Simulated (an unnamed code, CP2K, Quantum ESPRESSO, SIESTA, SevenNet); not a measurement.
**Amorphous ZrO2 at 5.36 g/cm³ (84 atoms): one relaxed cell, several methods**

Aim: relax amorphous ZrO2 at 5.36 g/cm³ (84 atoms), then compare forces, pressure and levels from several programs at that geometry.

All numbers are calculated, not measured.

### 1. The cell

The cell holds 84 atoms (28 Zr and 56 O), with edges of 10.23, 10.23 and 10.23 Å. Recipe: 84 atoms (28 Zr, 56 O) placed at random at 5.36 g/cm³, melted at 5000 K for 10 ps at fixed volume with the Morse and Coulomb pair potential with partial charges (Pedone, Malavasi, Menziani, Cormack and Segre, J. Phys. Chem. B 110, 11780 (2006)). Quenched from 5000 K to 300 K at 50 K/ps and fixed volume, held 5 ps, then minimised at fixed cell. Then the atoms were relaxed with SevenNet l3i5 in the fixed cell. Then the atoms were relaxed with CP2K double zeta, PBE.

### 2. The relaxation

CP2K double zeta (DZVP-MOLOPT-SR, GTH-PBE potentials, 480 Ry; k-points Γ) took 19 geometry steps and reached its thresholds. It started from the geometry that SevenNet l3i5 had relaxed.

```csv
,before,after
energy (meV/atom),0,-4.3
Zr-O bonds under 2.83 Å,181 at 2.168 Å,181 at 2.166 Å
```

Atoms moved by 0.04 Å r.m.s. and 0.08 Å at most, with the common shift taken off.

### 3. Structure of the relaxed cell

Density 5.36 g/cm³, 12.73 Å³ an atom.

g(r), total and by pair (bins of 0.2 Å):

```csv
r (Å),total,O-O,O-Zr,Zr-Zr
1.90,0.31,0.00,0.70,0.00
2.10,3.14,0.00,7.06,0.00
2.30,0.97,0.00,2.18,0.00
2.50,0.81,1.28,0.54,0.00
2.70,1.23,2.63,0.11,0.00
2.90,0.85,1.81,0.09,0.00
3.10,0.93,1.83,0.23,0.11
3.30,0.85,1.00,0.25,2.64
3.50,1.02,0.84,0.68,3.12
3.70,0.91,0.65,0.89,2.00
3.90,1.04,0.78,1.05,2.08
4.10,1.14,1.04,1.17,1.44
4.30,0.92,0.77,1.19,0.46
4.50,0.97,0.52,1.58,0.37
4.70,0.99,0.75,1.44,0.15
4.90,1.03,1.01,1.17,0.50
```

Bonds by pair of elements; cutoffs follow the first minimum of g(r), held within bounds set by covalent radii, and pairs that aren't listed don't count as bonded:

| pair A-B | cutoff (Å) | bonds | mean length (Å) | spread (Å) | shortest (Å) | B about A | A about B |
| --- | --- | --- | --- | --- | --- | --- | --- |
| O-Zr | 2.83 | 181 | 2.17 | 0.137 | 1.94 | 3.23 | 6.46 |

How many atoms have how many bonded neighbours:

```
element  mean  2   3   4  5   6   7
      O  3.23  2  39  15  0   0   0
     Zr  6.46  0   0   0  1  13  14
```

Bond angles, per cent of each kind in bins of 5°:

```
angle (°)  O-Zr-O  Zr-O-Zr
    60–65     0.8      0.0
    65–70     3.4      0.0
    70–75    13.6      0.0
    75–80    12.8      0.0
    80–85    10.6      0.0
    85–90     5.2      1.9
    90–95     7.2      4.8
   95–100     4.8     10.5
  100–105     4.0     20.6
  105–110     2.8     13.9
  110–115     4.2      9.6
  115–120     3.0      5.7
  120–125     2.8      6.7
  125–130     2.8      7.2
  130–135     2.2      4.3
  135–140     3.6      5.7
  140–145     3.0      3.8
  145–150     3.4      3.4
  150–155     1.2      1.0
  155–160     2.6      1.0
  160–165     2.8      0.0
  165–170     1.6      0.0
  170–175     1.2      0.0
  175–180     0.2      0.0
```

Bond angles (no mean is given where the spread exceeds 20°):

| angle | count | mean (°) | spread (°) |
| --- | --- | --- | --- |
| O-Zr-O | 499 | - | - |
| Zr-O-Zr | 209 | 114 | 16.2 |

Bond length by coordination (bonds to H left out):

```csv
element,coordination,atoms,mean bond length (Å)
O,2,2,1.98
O,3,39,2.13
O,4,15,2.24
Zr,5,1,2.07
Zr,6,13,2.14
Zr,7,14,2.19
```

First main peaks of g(r), for some of the pairs, lie near 2.7 Å (O-O), 2.1 Å (O-Zr) and 3.4 Å (Zr-Zr). By these cutoffs 70 % of O atoms have 3 and 50 % of Zr atoms have 7 bonded neighbours. Bonds at O atoms with 3 neighbours average 2.13 Å, against 2.24 Å at those with 4.

### 4. The plane-wave reference

Quantum ESPRESSO 7.5: Kohn-Sham DFT, PBE, SSSP efficiency 1.3.0 pseudopotentials, plane waves. Its input for the relaxed cell:

```
&control
  calculation = 'scf'
  pseudo_dir = './pseudo'
  outdir = './tmp'
  disk_io = 'none'
  tprnfor = .true.
  tstress = .true.
/
&system
  ibrav = 0
  nat = 84
  ntyp = 2
  ecutwfc = 60
  ecutrho = 480
  nosym = .true.
  occupations = 'smearing'
  smearing = 'fd'
  degauss = 0.003675
/
&electrons
  conv_thr = 4.2e-07
  electron_maxstep = 100
  mixing_beta = 0.4
  mixing_mode = 'plain'
  diagonalization = 'david'
/
ATOMIC_SPECIES
Zr 91.224 Zr.upf
O 15.999 O.upf
CELL_PARAMETERS angstrom
10.22710 0.00000 0.00000
0.00000 10.22710 0.00000
0.00000 0.00000 10.22710
ATOMIC_POSITIONS crystal
Zr 0.58630 0.05693 0.36963
Zr 0.47272 0.85235 0.04763
Zr 0.87295 0.54257 0.99668
[... 79 atom lines left out ...]
O 0.47481 0.19290 0.22815
O 0.39904 0.04516 0.03020
K_POINTS gamma
```

The job ended after 4.1 min (4 MPI ranks of Arm Neoverse V1, shared host; peak memory 3.5 GiB).

### 5. All levels at this geometry

CPU times are from a shared host and are rough.

```
                level                    basis or training data  k-points  own r.m.s. force (meV/Å)  difference from the reference (meV/Å)  pressure (GPa)  Kohn-Sham gap (eV)  CPU time  memory (GiB)
              QE, PBE   plane waves, SSSP efficiency, 60/480 Ry         Γ                        68                                      -            0.16                3.38    16 min           3.5
CP2K triple zeta, PBE     TZV2P-UZH, GTH-PBE potentials, 600 Ry         Γ                        78                                     49            2.41                3.44         -             -
      SIESTA DZP, PBE  DZP orbitals, shift 0.01 Ry, mesh 400 Ry         Γ                       174                                    167            2.94                3.17         -             -
        SevenNet l3i5        trained on PBE(+U) plane-wave data         -                       159                                    149            4.95                   -         -             -
```

The gap is the spacing of the highest filled and lowest empty Kohn-Sham level on the mesh; a dash marks partly filled levels, a spacing under 0.15 eV or a method without such levels.

### 6. What came out

Relaxation in the fixed cell lowers the energy by 4 meV/atom at its own level and moves atoms by up to 0.08 Å. The reference finds an r.m.s. force of 68 meV/Å there and a pressure of 0.16 GPa, at a geometry that CP2K double zeta made. Forces differ from the reference's by 49 meV/Å (CP2K triple zeta, PBE), 149 meV/Å (SevenNet l3i5) and 167 meV/Å (SIESTA DZP, PBE).

CP2K double zeta is at its own minimum here, so the reference's force is itself a measure of how the two differ. Pressures lie +4.8 GPa (SevenNet l3i5), +2.3 GPa (CP2K triple zeta, PBE) and +2.8 GPa (SIESTA DZP, PBE) from the reference's. The highest filled and lowest empty levels lie 3.38 eV apart in the reference, against 3.44 eV in CP2K triple zeta, PBE and 3.17 eV in SIESTA DZP, PBE. By these cutoffs 70 % of O atoms have 3 and 50 % of Zr atoms have 7 bonded neighbours.

**Limits.** The density was set by the recipe and held. One sample of a disordered cell; defect or tail levels can set the gap. Gaps are read on the mesh, which holds the band edges only if they fold onto it, and semilocal functionals tend to put them under measured ones. The quench rate of 50 K/ps is many orders above laboratory rates, so the cell is likely richer in defects and strain than a real sample. The reference samples only Γ, in a cell whose shortest periodic width is 10 Å. The plane-wave runs aren't exact: their cutoffs and mesh weren't converged further here. SIESTA's automatically made basis is far from complete, and its potentials were converted by us (checked for H, C, O, Si, Ge and Ca alone). Where levels are smeared, the DFT runs use Fermi–Dirac occupations at 580 K (0.05 eV), and energies are free energies.

[Logs are printed without paths, hosts, clocks, repeated set-up lines and the standing remarks that a program may print on its own settings, such as how far it seeks lower states.]

[Hosts, paths, dates, database ids (printed as entryN), source tags and the programs' standing remarks are cut or masked in the printed files.]
